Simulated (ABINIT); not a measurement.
Related calculations, starting from MgO (P6_3/mmc).

The structure is hexagonal, space group P6_3/mmc (No. 194). The conventional cell has a = 3.486 Å, b = 3.486 Å, c = 4.178 Å, α = 90.00°, β = 90.00°, γ = 120.00°. Mg has 5 O at 2.01 to 2.09 Å nearest. Nearest to O lie 5 Mg at 2.01 to 2.09 Å. Farther neighbours and most contacts between anions are not listed.

```xyz
4
Lattice="3.4864 0.0000 0.0000 -1.7432 3.0193 0.0000 0.0000 0.0000 4.1780" Properties=species:S:1:pos:R:3 pbc="T T T"
Mg    1.7432    1.0064    3.1335
Mg    0.0000    2.0129    1.0445
O     1.7432    1.0064    1.0445
O     0.0000    2.0129    3.1335
```

The cell and positions are those that the Materials Project relaxed with its own functionals (PBE, PBE+U or r2SCAN), kept fixed. This is not the form that MgO usually takes at ambient conditions.

One G0W0 run on LDA (3×3×4 mesh, 167 bands, screening to 179.6 eV, Godby-Needs plasmon pole) corrected all points of the mesh. The rows give the highest filled level at some of them and its correction, each set counted from its own valence top. Program: ABINIT 10.8.3.

```tsv
k point	LDA level (eV)	correction (eV)
(0.000, 0.000, 0.500)	-1.285	-0.196
(0.333, 0.000, 0.500)	-0.8571	-0.146
(0.333, 0.000, 0.000)	-0.5591	-0.103
(0.333, 0.333, 0.500)	-0.3739	-0.083
Γ	0	0.000
```

**Question.** Fit the values against the LDA level by a straight line and predict the withheld point, (0.333, 0.000, 0.250) (LDA level = -0.5067). How good is the prediction?

Least squares: the means are x = -0.6151 and y = -0.106 eV; Σ(x − x̄)(y − ȳ) = 0.1407 and Σ(x − x̄)² = 0.9474, so the slope is 0.1485.

correction: -0.014 +0.1485 x eV, with an r.m.s. residual of 0.010 eV. It predicts -0.089 eV; the run gave -0.098 eV, a miss of −0.009 eV, 5 % of the range of the series. The prediction is good.

A rigid shift has slope zero. Here the highest filled band is stretched by 14.8 %, and over these points the correction spans 0.20 eV.

Limits: not at the basis limit; coarse k mesh.

Measured cost of this study's runs, whether or not they are used above (ABINIT, LDA, MgO, 4 atoms, cutoff 38 Ha), all on 4 MPI ranks of Arm Neoverse V2, shared host:

| run | k-mesh | bands | screening cutoff | frequencies | wall time |
| --- | --- | --- | --- | --- | --- |
| SCF | 6×6×6 | – | – | – | 18 s |
| states at fixed density | 3×3×4 | 175 | – | – | 82 s |
| screening | 3×3×4 | 167 | 6.6 Ha | plasmon pole | 37 s |
| G0W0 self-energy | 3×3×4 | 167 | 6.6 Ha | plasmon pole | 4.2 min |

Each time is that of one step. Some steps read the files of earlier runs, which need not all be listed here.

[Paths, hosts, dates, memory and timing lines, banners, echoed tables and standing remarks are left out of the program output.]

[Logs are printed without paths, hosts, clocks, repeated set-up lines and the standing remarks that a program may print on its own settings, such as how far it seeks lower states.]

[Runs of the session that timed out or met a known fault of the program may be left out.]

[Hosts, paths, dates, database ids (printed as entryN), source tags and the programs' standing remarks are cut or masked in the printed files.]

[G0W0 gaps are taken among the corrected bands and points alone; a level outside them can change the order at an edge.]

[Where the unnamed code stands beside ABINIT at settings called matched, ABINIT's density can come from a denser mesh and the files from another edition; pairs whose starting gaps differed by over 0.03 eV were left out, so agreement reads better than it is.]
